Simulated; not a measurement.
# BP (F-43m): V_B-Se_P, q = −3

One charge state (−3) of a complex in BP (F-43m), run in a cell of 54 host atoms with 1 site emptied and Se put on another atom's site.

Program: an electronic-structure code. Level of theory: plane-wave PAW DFT, r2SCAN; relaxation and single points of a defect supercell at fixed charge in a uniform background. Results are calculated unless marked as measured.

**1. Starting point**

The cell holds 53 atoms: 26 B, 26 P and 1 Se. Its edges and angles: a = 9.623 Å, b = 9.623 Å, c = 9.623 Å, α = 60.0°, β = 60.0°, γ = 60.0°. It derives from BP (space group F-43m). Nearest the centre at fractional (0.625, 0.292, 0.625): Se22 at 0.98 Å, P24 at 2.47 Å, P40 at 2.47 Å, P28 at 2.47 Å, B41 at 2.47 Å, B45 at 2.47 Å, B29 at 2.47 Å, B5 at 3.35 Å. The cell carries charge −3.

Known beforehand: the electronic dielectric constant, 9.31, and the static one, 9.42, computed on the host (DFPT, PBEsol, on the r2SCAN cell), and a cell off the functional's own equilibrium shifts the ionic part.

The cell's shortest repeat is 9.6 Å.

The total moment is held at 1 μB.

**2. Relaxation, r2SCAN**

Each atom starts 0.05 Å or so off its site in a random direction: a symmetric start keeps its symmetry, and would miss off-centre moves and Jahn–Teller distortions. Forces are taken on a 2×2×2 shifted mesh. The cell holds 3 electrons more than the neutral one, with a uniform background that keeps it neutral on the whole. The electron count is odd, so at least one spin is unpaired; this run locks the moment at 1 μB.

Contents of qm3_M1.relax/input.yaml:

```yaml
crystal:
  lattice:
    - [0.0, 6.80455623, 6.80455623]
    - [6.80455623, 0.0, 6.80455623]
    - [6.80455623, 6.80455623, 0.0]
  atoms:
    - { symbol: B, position: [0.0, 0.0, 0.0] }
    - { symbol: P, position: [0.25, 0.25, 0.25] }
    - { symbol: B, position: [0.0, 0.0, 0.33333333] }
    - { symbol: P, position: [0.25, 0.25, 0.58333333] }
    - { symbol: B, position: [0.0, 0.0, 0.66666667] }
    - { symbol: P, position: [0.25, 0.25, 0.91666667] }
    - { symbol: B, position: [0.0, 0.33333333, 0.0] }
    - { symbol: P, position: [0.25, 0.58333333, 0.25] }
    - { symbol: B, position: [0.0, 0.33333333, 0.33333333] }
    - { symbol: P, position: [0.25, 0.58333333, 0.58333333] }
    - { symbol: B, position: [0.0, 0.33333333, 0.66666667] }
    - { symbol: P, position: [0.25, 0.58333333, 0.91666667] }
    - { symbol: B, position: [0.0, 0.66666667, 0.0] }
    - { symbol: P, position: [0.25, 0.91666667, 0.25] }
    - { symbol: B, position: [0.0, 0.66666667, 0.33333333] }
    - { symbol: P, position: [0.25, 0.91666667, 0.58333333] }
    - { symbol: B, position: [0.0, 0.66666667, 0.66666667] }
    - { symbol: P, position: [0.25, 0.91666667, 0.91666667] }
    - { symbol: B, position: [0.33333333, 0.0, 0.0] }
    - { symbol: P, position: [0.58333333, 0.25, 0.25] }
    - { symbol: B, position: [0.33333333, 0.0, 0.33333333] }
    - { symbol: Se, position: [0.58333333, 0.25, 0.58333333] }
    - { symbol: B, position: [0.33333333, 0.0, 0.66666667] }
    - { symbol: P, position: [0.58333333, 0.25, 0.91666667] }
    - { symbol: B, position: [0.33333333, 0.33333333, 0.0] }
    - { symbol: P, position: [0.58333333, 0.58333333, 0.25] }
    - { symbol: B, position: [0.33333333, 0.33333333, 0.33333333] }
    - { symbol: P, position: [0.58333333, 0.58333333, 0.58333333] }
    - { symbol: B, position: [0.33333333, 0.33333333, 0.66666667] }
    - { symbol: P, position: [0.58333333, 0.58333333, 0.91666667] }
    - { symbol: B, position: [0.33333333, 0.66666667, 0.0] }
    - { symbol: P, position: [0.58333333, 0.91666667, 0.25] }
    - { symbol: B, position: [0.33333333, 0.66666667, 0.33333333] }
    - { symbol: P, position: [0.58333333, 0.91666667, 0.58333333] }
    - { symbol: B, position: [0.33333333, 0.66666667, 0.66666667] }
    - { symbol: P, position: [0.58333333, 0.91666667, 0.91666667] }
    - { symbol: B, position: [0.66666667, 0.0, 0.0] }
    - { symbol: P, position: [0.91666667, 0.25, 0.25] }
    - { symbol: B, position: [0.66666667, 0.0, 0.33333333] }
    - { symbol: P, position: [0.91666667, 0.25, 0.58333333] }
    - { symbol: B, position: [0.66666667, 0.0, 0.66666667] }
    - { symbol: P, position: [0.91666667, 0.25, 0.91666667] }
    - { symbol: B, position: [0.66666667, 0.33333333, 0.0] }
    - { symbol: P, position: [0.91666667, 0.58333333, 0.25] }
    - { symbol: B, position: [0.66666667, 0.33333333, 0.33333333] }
    - { symbol: P, position: [0.91666667, 0.58333333, 0.58333333] }
    - { symbol: P, position: [0.91666667, 0.58333333, 0.91666667] }
    - { symbol: B, position: [0.66666667, 0.66666667, 0.0] }
    - { symbol: P, position: [0.91666667, 0.91666667, 0.25] }
    - { symbol: B, position: [0.66666667, 0.66666667, 0.33333333] }
    - { symbol: P, position: [0.91666667, 0.91666667, 0.58333333] }
    - { symbol: B, position: [0.66666667, 0.66666667, 0.66666667] }
    - { symbol: P, position: [0.91666667, 0.91666667, 0.91666667] }
  host:
    repeats: [3, 3, 3]
    atoms:
      - { symbol: B, position: [0.0, 0.0, 0.0] }
      - { symbol: P, position: [0.75, 0.75, 0.75] }
total_charge: -3
basis:
  ecutwfc: 500
  xc_grid: 2
hamiltonian:
  xc: r2scan
  pseudopotentials: { kind: paw, paw: { folder: soft_1 } }
kpoints:
  mp_grid: { grid: [2, 2, 2], shift: [0.5, 0.5, 0.5] }
magnetization:
  spin_polarized: true
  initial_magnetization: 1
  spin_locking: { lock_magnetization: hard }
scf:
  occupations: { method: fixed }
  max_iter: 80
output:
  forces: true
  charged_corrections:
    epsilon: 9.31
    static_epsilon: 9.42
    defect_position: [0.625, 0.291667, 0.625]
relax:
  f_tol: 0.02
  max_steps: 80
  random_displacement: { amplitude: 0.05, seed: 3707 }
checkpoint:
  write: "../qm3_M1.relax.run"
  compress: false
  write_wavefunctions: true
  write_every: 100000
```

Command:

```console
> dft run input.yaml --threads 4 --pin off --max-ram 7536MiB --backend cpu --events-out ev --progress --plain --runs-dir out
```

Numbers of over 12 decimals in the logs are rounded to 6 here.

The log of the run:

```text
[... repeated set-up lines and file paths are left out, and long positions are rounded to six places ...]
Warning: This run holds its total moment fixed (magnetization.spin_locking.lock_magnetization: hard) and mixes its density by anderson or broyden (scf.mixing.algorithm, typed or taken by auto). [...]
Engine: dft, aarch64-unknown-linux-gnu
Pseudopotentials: kind: paw
Pseudopotential: B, paw, valence charge 3, recommended cutoff 500 eV (meta_gga), soft_1/B.paw
Pseudopotential: P, paw, valence charge 5, recommended cutoff 500 eV (meta_gga), soft_1/P.paw
Pseudopotential: Se, paw, valence charge 16, recommended cutoff 500 eV (meta_gga), soft_1/Se.paw
Functional definition: r2SCAN
  parameter k0 = 0.174
  parameter k1 = 0.065
  parameter a1 = 4.9479
  exchange = r2scan_x(k0 = k0, k1 = k1, a1 = a1)
  correlation = r2scan_c
Crystal: 53 atoms, lattice volume = 630.129 Å³
Basis set: ecut = 500 eV, 16049 PW (Γ), exchange–correlation on 144×144×144 points (8 copies of the dense FFT grid, shifted against one another)
Bands: 167, of which v1, the nominal top of the filled ones, is band 114 counted from 1 (113 counted from 0)
Symmetry: 1 space group operations
k-points: 4 of 8 (time reversal used)
Non-local potential: B, projectors of the file, l = 0: 2, l = 1: 2, l = 2: 1
Non-local potential: P, projectors of the file, l = 0: 2, l = 1: 2, l = 2: 1
Non-local potential: Se, projectors of the file, l = 0: 2, l = 1: 2, l = 2: 3, l = 3: 1
PAW form: soft (Blöchl's): semilocal exchange-correlation on the pseudo side does not see the compensation charge
PAW frozen core: B, regenerated for the run's functional (the file was generated under x = pbe(κ = 0.804, μ = 0.219515), c = pbe(β = 0.066725))
PAW frozen core: P, regenerated for the run's functional (the file was generated under x = pbe(κ = 0.804, μ = 0.219515), c = pbe(β = 0.066725))
PAW frozen core: Se, regenerated for the run's functional (the file was generated under x = pbe(κ = 0.804, μ = 0.219515), c = pbe(β = 0.066725))
PAW one-centre angular grid: B, 302 points (default); XC on 223 of its mesh's 2233 points in the sphere
PAW one-centre angular grid: P, 302 points (default); XC on 160 Gauss nodes
PAW one-centre angular grid: Se, 590 points (default); XC on 160 Gauss nodes
Initial density: superposition of atomic densities (chi_scale 0.1, normalization cell, long waves kept (reshape's long-wave potential 0.22 eV rms))
Starting moments: Σ|m| = 1 μB on 53 of 53 sites
Initial wavefunctions: pseudopotential atomic-orbital guess
Functional: x = r2scan, c = r2scan; τ floored in thin density (d = 2e-4 eV/Å³)
SCF iter   1: F=—  HF=-29290.071529 eV  |F-HF|=—  |Δ(HF+E_count)|=         —  Δρ=4.33e-2 (↑4.29e-2 ↓4.33e-2)  dr2=6.44e1  dr2_τ=1.46e0  dr2_m=2.96e-3  M=1.000 μB ∫|m|=1.001 μB  β_m=1.20  ethr=3.10e-3  ⟨swp⟩=5.9  Hψ=4736  notcnv=0  defer=397
preconditioner: auto → Resta (q_TF=auto, 2.301 Å⁻¹)  ε∞=4.5  [insulator: Δε(μ)=0.057 eV  Ē_g=11.603 eV  n_scr=136 (ndim 8)  ℏωp=21.8 eV  f_vac=0.000  ε∞_Penn≈4.5]
spin=Collinear: Resta preconditioning applied to the charge; magnetization (m = ρ↑ − ρ↓) channel mixes plain (no charge-response kernel on spin).
SCF iter   2: F=—  HF=-29281.320941 eV  |F-HF|=—  |Δ(HF+E_count)|=    8.75e0  Δρ=2.95e-2 (↑2.95e-2 ↓2.95e-2)  dr2=2.66e1  dr2_τ=4.52e-2  dr2_m=5.86e-4  M=1.000 μB ∫|m|=1.009 μB  β_m=1.20  ethr=3.10e-3  ⟨swp⟩=3.0  Hψ=2209  notcnv=0  defer=404  κ⁻¹=1.0e0(r=1)
SCF iter   3: F=—  HF=-29276.529349 eV  |F-HF|=—  |Δ(HF+E_count)|=    4.79e0  Δρ=1.09e-2 (↑1.09e-2 ↓1.08e-2)  dr2=2.63e0  dr2_τ=1.03e-2  dr2_m=8.66e-4  M=1.000 μB ∫|m|=1.035 μB  β_m=1.20  ethr=3.10e-3  ⟨swp⟩=4.0  Hψ=2341  notcnv=0  defer=396  κ⁻¹=4.9e-2(r=2)
SCF iter   4: F=—  HF=-29276.368403 eV  |F-HF|=—  |Δ(HF+E_count)|=   1.61e-1  Δρ=5.70e-3 (↑5.70e-3 ↓5.70e-3)  dr2=7.90e-1  dr2_τ=2.46e-3  dr2_m=4.51e-5  M=1.000 μB ∫|m|=1.023 μB  β_m=1.20  ethr=1.16e-3  ⟨swp⟩=3.4  Hψ=2228  notcnv=0  defer=399  κ⁻¹=6.5e-3(r=3)
SCF iter   5: F=—  HF=-29276.354513 eV  |F-HF|=—  |Δ(HF+E_count)|=   1.39e-2  Δρ=1.07e-3 (↑1.07e-3 ↓1.07e-3)  dr2=2.55e-2  dr2_τ=3.35e-4  dr2_m=1.05e-4  M=1.000 μB ∫|m|=1.019 μB  β_m=1.20  ethr=3.48e-4  ⟨swp⟩=2.8  Hψ=1894  notcnv=0  defer=406  κ⁻¹=2.3e-4(r=4)
SCF iter   6: F=—  HF=-29276.352247 eV  |F-HF|=—  |Δ(HF+E_count)|=   2.27e-3  Δρ=7.04e-4 (↑7.04e-4 ↓7.01e-4)  dr2=9.78e-3  dr2_τ=1.39e-4  dr2_m=6.28e-6  M=1.000 μB ∫|m|=1.021 μB  β_m=1.20  ethr=1.12e-5  ⟨swp⟩=3.0  Hψ=1890  notcnv=0  defer=412  κ⁻¹=9.8e-5(r=5)
SCF iter   7: F=—  HF=-29276.353528 eV  |F-HF|=—  |Δ(HF+E_count)|=   1.28e-3  Δρ=2.89e-4 (↑2.79e-4 ↓2.89e-4)  dr2=1.21e-3  dr2_τ=2.32e-5  dr2_m=9.82e-6  M=1.000 μB ∫|m|=1.022 μB  β_m=1.20  ethr=4.31e-6  ⟨swp⟩=2.0  Hψ=2260  notcnv=0  defer=412  κ⁻¹=1.3e-5(r=6)
SCF iter   8: F=—  HF=-29276.353749 eV  |F-HF|=—  |Δ(HF+E_count)|=   2.21e-4  Δρ=1.44e-4 (↑1.44e-4 ↓1.35e-4)  dr2=2.60e-4  dr2_τ=3.62e-6  dr2_m=2.30e-6  M=1.000 μB ∫|m|=1.021 μB  β_m=1.20  ethr=5.33e-7  ⟨swp⟩=2.1  Hψ=1874  notcnv=0  defer=412  κ⁻¹=5.5e-6(r=7)
SCF iter   9: F=—  HF=-29276.353892 eV  |F-HF|=—  |Δ(HF+E_count)|=   1.43e-4  Δρ=5.39e-5 (↑5.24e-5 ↓5.39e-5)  dr2=4.49e-5  dr2_τ=3.04e-7  dr2_m=4.72e-7  M=1.000 μB ∫|m|=1.021 μB  β_m=1.20  ethr=1.15e-7  ⟨swp⟩=2.0  Hψ=1860  notcnv=0  defer=412  κ⁻¹=7.8e-7(r=8)
SCF iter  10: F=—  HF=-29276.353910 eV  |F-HF|=—  |Δ(HF+E_count)|=   1.74e-5  Δρ=1.94e-5 (↑1.83e-5 ↓1.94e-5)  dr2=6.08e-6  dr2_τ=4.74e-8  dr2_m=2.34e-7  M=1.000 μB ∫|m|=1.021 μB  β_m=1.20  ethr=4.41e-9  ⟨swp⟩=5.0  Hψ=4206  notcnv=0  κ⁻¹=3.3e-7(r=8)
SCF iter  11: F=—  HF=-29276.353911 eV  |F-HF|=—  |Δ(HF+E_count)|=   1.67e-6  Δρ=7.26e-6 (↑7.26e-6 ↓6.92e-6)  dr2=7.62e-7  dr2_τ=1.78e-8  dr2_m=4.11e-8  M=1.000 μB ∫|m|=1.021 μB  β_m=1.20  ethr=2.68e-9  ⟨swp⟩=4.0  Hψ=3235  notcnv=0  κ⁻¹=6.0e-7(r=8)
SCF iter  12: F=-29276.353911 eV  HF=-29276.353911 eV  |F-HF|=2.32e-7  |Δ(HF+E_count)|=   5.79e-7  Δρ=3.72e-6 (↑3.46e-6 ↓3.72e-6)  dr2=1.88e-7  dr2_τ=4.19e-9  dr2_m=2.80e-9  M=1.000 μB ∫|m|=1.021 μB  ethr=3.36e-10  ⟨swp⟩=3.1  Hψ=3185  notcnv=0
SCF 1 converged in 12 iterations: F = -29276.353911 eV  dr2 = 1.88e-7
  greatest PAW one-centre occupation: 1.000 electrons in one spin orbital (limit 2), on the Se atom at site 21 (counted from 0), in its partial waves of l = 2
relax step   1: F+E_penalty+E_count = -29276.35391056 eV  Δ(F+E_penalty+E_count) = +0.000e0 eV  max|allowed force component| = 1.992e0 eV/Å  Δτ_max = 0.0000 Å  (12 SCF iters, dr2 threshold 1.00e-5 eV, accepted)
[... the SCF cycles and remarks between the steps are left out from here to the last step ...]
relax step   2: F+E_penalty+E_count = -29277.65934272 eV  Δ(F+E_penalty+E_count) = -1.305e0 eV  max|allowed force component| = 9.617e-1 eV/Å  Δτ_max = 0.1559 Å  (8 SCF iters, dr2 threshold 1.00e-4 eV, accepted)
relax step   3: F+E_penalty+E_count = -29278.07343137 eV  Δ(F+E_penalty+E_count) = -4.141e-1 eV  max|allowed force component| = 1.441e-1 eV/Å  Δτ_max = 0.0700 Å  (7 SCF iters, dr2 threshold 5.78e-5 eV, accepted)
relax step   4: F+E_penalty+E_count = -29278.07372682 eV  Δ(F+E_penalty+E_count) = -2.954e-4 eV  max|allowed force component| = 1.185e-1 eV/Å  Δτ_max = 0.0291 Å  (8 SCF iters, dr2 threshold 1.30e-6 eV, accepted)
relax step   5: F+E_penalty+E_count = -29278.08040243 eV  Δ(F+E_penalty+E_count) = -6.676e-3 eV  max|allowed force component| = 3.903e-3 eV/Å  Δτ_max = 0.0139 Å  (7 SCF iters, dr2 threshold 8.78e-7 eV, accepted)
iter 1 solved again at ethr=6.23e-11 eV; its pass at ethr=3.10e-3 eV (dr2=1.41e-7 eV) is discarded
SCF iter   1: F=—  HF=-29278.080402 eV  |F-HF|=—  |Δ(HF+E_count)|=         —  Δρ=2.41e-6 (↑2.41e-6 ↓2.23e-6)  dr2=1.42e-7  dr2_τ=6.29e-10  dr2_m=1.68e-9  M=1.000 μB ∫|m|=1.017 μB  β_m=1.20  ethr=6.23e-11  ⟨swp⟩=1.0  Hψ=3144  notcnv=0  defer=392
SCF iter   2: F=-29278.080402 eV  HF=-29278.080402 eV  |F-HF|=1.03e-7  |Δ(HF+E_count)|=   1.08e-7  Δρ=1.83e-6 (↑1.80e-6 ↓1.83e-6)  dr2=7.83e-8  dr2_τ=2.86e-10  dr2_m=1.11e-10  M=1.000 μB ∫|m|=1.017 μB  ethr=4.41e-11  ⟨swp⟩=3.0  Hψ=4399  notcnv=0
SCF 6 converged in 2 iterations: F = -29278.080402 eV  dr2 = 7.83e-8
relax step   6: F+E_penalty+E_count = -29278.08040247 eV  Δ(F+E_penalty+E_count) = -4.694e-8 eV  max|allowed force component| = 3.895e-3 eV/Å  Δτ_max = 0.0000 Å  (2 SCF iters, accepted)
NSCF: frozen V_eff on 4 k-points
the band table was solved once a step of the walk had ended and its energy, with any forces and stress, was formed, with the checks that follow a solve (7996 applications of the Hamiltonian). They found nothing against the state; [...]
iter 1 solved again at ethr=3.45e-11 eV; its pass at ethr=3.10e-3 eV (dr2=7.82e-8 eV) is discarded
SCF iter   1: F=—  HF=-29278.080402 eV  |F-HF|=—  |Δ(HF+E_count)|=         —  Δρ=1.83e-6 (↑1.80e-6 ↓1.83e-6)  dr2=7.82e-8  dr2_τ=2.86e-10  dr2_m=1.11e-10  M=1.000 μB ∫|m|=1.017 μB  β_m=1.20  ethr=3.45e-11  ⟨swp⟩=1.0  Hψ=3736  notcnv=0
SCF iter   2: F=-29278.080402 eV  HF=-29278.080402 eV  |F-HF|=6.08e-8  |Δ(HF+E_count)|=   6.16e-8  Δρ=1.50e-6 (↑1.50e-6 ↓1.49e-6)  dr2=4.65e-8  dr2_τ=1.61e-10  dr2_m=8.40e-12  M=1.000 μB ∫|m|=1.017 μB  ethr=3.45e-11  ⟨swp⟩=3.0  Hψ=3184  notcnv=0
SCF 7 converged in 2 iterations: F = -29278.080402 eV  dr2 = 4.65e-8
NSCF: frozen V_eff on 4 k-points
the band table was solved once a step of the walk had ended and its energy, with any forces and stress, was formed, with the checks that follow a solve (4990 applications of the Hamiltonian). They found nothing against the state; [...]
SCF converged after 2 iterations
Stability not checked: this state was not tested for a lower state beside it, because the mixer in use, unlike msr1, does not test its closes by its own steps (another_mixer; see scf.mixing.algorithm and scf.lower_state_search)
Magnetization: 1.0000 μB (114.0000 up, 113.0000 down)
Absolute magnetization: 1.0184 μB (∫|ρ↑−ρ↓|, with the PAW one-centre terms)
Spin contamination: 0.0005 ħ² per cell (⟨S²⟩ above its minimum at these occupations)
Per-site moments (μB) at R_I (Å): [(0.00610097, 0.810016), (0.00366822, 0.800823), (0.00664416, 0.810387), [... 50 left out ...]
Free energy (F): -29278.080402 eV
Harris-Foulkes:  -29278.080402 eV  (|F-HF|=6.08e-8)
Internal energy: -29278.080402 eV  (E = F + TS)
E sigma→0 (E₀):  -29278.080402 eV
Fermi energy:    10.898297 (↑ 10.898297, ↓ 10.181795) eV
--- Per-component energies (eV) ---
  E_band       = 128.779752
  E_kinetic    = 3299.674153
  E_local      = -4846.069082  (includes V_loc(G=0)·N_el)
  E_nonlocal   = 667.205997
  E_hartree    = 2158.283522
  E_xc         = -2751.694525
  E_vxc        = -2976.457598  (∫ρ·V_xc dr)
  E_paw        = -18930.376871  (= ΣΔE_a)
  E_vpaw       = -468.074817  (= ΣTr[D̂ρ^β])
  E_aug_tail   = -0.000002  (compensation charges beyond the density's cutoff)
  E_vtau       = 135.931706  (kinetic-family band-sum trace: ∫τ·v_τ [+ j·A + Jᵃ·Aᵃ] dr)
  E_ewald      = -8870.497439
  E_core_change = -4.606156  (= ΣΔE_core)
  E_smearing   = -0.000000  (= −TS)
  E_closure    = 0.000000  (closes the sum)
  E_deformation_potential = -48.467092  (in the stress; not in F)
  Σ components = -29278.080402   (vs F -29278.080402, Δ=0.00e0)
--- Forces (eV/Å), atoms counted from 1 ---
  atom   1  B      0.00116287     0.00015098    -0.00004164
  atom   2  P     -0.00011814    -0.00123105     0.00051742
  [... 2 atoms left out ...]
  atom   5  B     -0.00018712     0.00036516    -0.00079236
  [... 16 atoms left out ...]
  atom  22  Se    -0.00144513     0.00061118    -0.00122130
  [... 1 atom left out ...]
  atom  24  P     -0.00003584    -0.00027864     0.00376573
  [... 3 atoms left out ...]
  atom  28  P     -0.00101624     0.00284090     0.00165322
  atom  29  B      0.00010099    -0.00096997     0.00073041
  [... 7 atoms left out ...]
  atom  37  B      0.00023467    -0.00029157     0.00008551
  [... 2 atoms left out ...]
  atom  40  P      0.00393833    -0.00045377     0.00009062
  atom  41  B     -0.00271726     0.00225594    -0.00074617
  [... 3 atoms left out ...]
  atom  45  B     -0.00020762    -0.00104036     0.00104107
  [... 5 atoms left out ...]
  atom  51  P     -0.00024763     0.00142953     0.00164472
  [... 2 atoms left out ...]
  max |Σ_I F_I| component: 3.35e-3 eV/Å
--- Charged-cell corrections in eV (Makov–Payne, q = -3.000 e, ε = 9.420) ---
  F (periodic)     = -29278.080402  (uncorrected; the corrections below are reported, never added to it)
  E_corr1          = +2.317447  (monopole, q²α_M/2εL)
  F Makov-Payne    = -29275.762955  (F + E_corr1; no measured alignment; for a localised charge, not one spread in a band: unchecked)
  no potential alignment in this run, which stands beside a crystal: run the host's input off dft write-host-input, and read the two finished runs by dft place-levels (neither reads a slab, a wire or a sheet, whose cell leaves a vacuum)
--- Band table (eV; the first three rows and the last of 8) ---
  k-point 0 ↑: bands = ["-39.9948", "-39.9948", "-39.9103", "-39.9103", [... 159 left out ...] "15.4400", "15.6857", "15.6857", "15.6914"]
  k-point 1 ↑: bands = ["-39.9948", "-39.9948", "-39.9103", "-39.9103", [... 159 left out ...] "15.5627", "15.6619", "15.6672", "15.7903"]
  [... further k-points left out ...]
--- Relaxed structure (6 steps of the walk, 6 accepted, 0 SCFs on fresh bases) ---
  F+E_penalty+E_count = -29278.08040247 eV   max|allowed force component| = 3.895e-3 eV/Å
  atoms:
    - { symbol: B, position: [-0.000187, -0.000628, 2.224695068880092e-5] }
    - { symbol: P, position: [0.248560, 0.250257, 0.248804] }
    [... 2 atoms left out ...]
    - { symbol: B, position: [0.001550, 0.002334, 0.664842] }
    [... 16 atoms left out ...]
    - { symbol: Se, position: [0.590557, 0.256494, 0.590802] }
    [... 1 atom left out ...]
    - { symbol: P, position: [0.585405, 0.251294, 0.910403] }
    [... 3 atoms left out ...]
    - { symbol: P, position: [0.585401, 0.576054, 0.585654] }
    - { symbol: B, position: [0.327585, 0.333723, 0.668074] }
    [... 7 atoms left out ...]
    - { symbol: B, position: [0.664634, 0.002318, 0.001775] }
    [... 2 atoms left out ...]
    - { symbol: P, position: [0.910173, 0.251305, 0.585638] }
    - { symbol: B, position: [0.667793, -0.006471, 0.668059] }
    [... 3 atoms left out ...]
    - { symbol: B, position: [0.667822, 0.333727, 0.327827] }
    [... 5 atoms left out ...]
    - { symbol: P, position: [0.917387, 0.915925, 0.583880] }
    [... 2 atoms left out ...]
```

The job ended after 7 min (4 threads of Arm Neoverse V1, shared host; peak memory 3.7 GiB; 28 min of CPU time).

Step by step:

```
step  energy less that of the first step (eV)  largest force component (eV/Å)
   1                                   0.0000                          1.9922
   2                                  -1.3054                          0.9617
   3                                  -1.7195                          0.1441
   4                                  -1.7198                          0.1185
   5                                  -1.7265                          0.0039
   6                                  -1.7265                          0.0039
```

The atoms that moved most (Å, from the sites as typed, ahead of the random displacement, the mean shift of all atoms taken out):

```
atom      dx      dy      dz  length
Se22   0.099   0.099   0.099   0.171
 P28  -0.030   0.029  -0.030   0.051
 P24  -0.030  -0.030   0.028   0.051
 P40   0.029  -0.030  -0.030   0.051
 B29   0.016  -0.031  -0.031   0.047
 B45  -0.031  -0.031   0.016   0.046
 B41  -0.031   0.016  -0.031   0.046
 B25  -0.003   0.032   0.007   0.033
```

The largest force component ends at 0.0039 eV/Å, within the tolerance of 0.02 eV/Å. The energy fell by 1.73 eV, counted from the randomly displaced start.

The atoms nearest to the centre after the run:

```
atom  distance (Å)
Se22         0.816
 P28         2.417
 P40         2.422
 P24         2.424
 B45         2.518
 B29         2.520
 B41         2.524
 B50         3.348
 B35         3.349
  B9         3.351
 P26         3.352
 P10         3.353
 B25         3.354
 P38         3.356
  B5         3.356
 B37         3.357
```

(Continued in part 2 of 2.)

[Logs are printed without paths, hosts, clocks, repeated set-up lines and the standing remarks that a program may print on its own settings, such as how far it seeks lower states.]

[Hosts, paths, dates, database ids (printed as entryN), source tags and the programs' standing remarks are cut or masked in the printed files.]

[A defect's name tells the site on which it was built; relaxed atoms can leave that site.]

[For some hosts the program warned that the k-mesh of the response run may be too coarse for force constants and the static dielectric constant; such warnings are not shown here.]
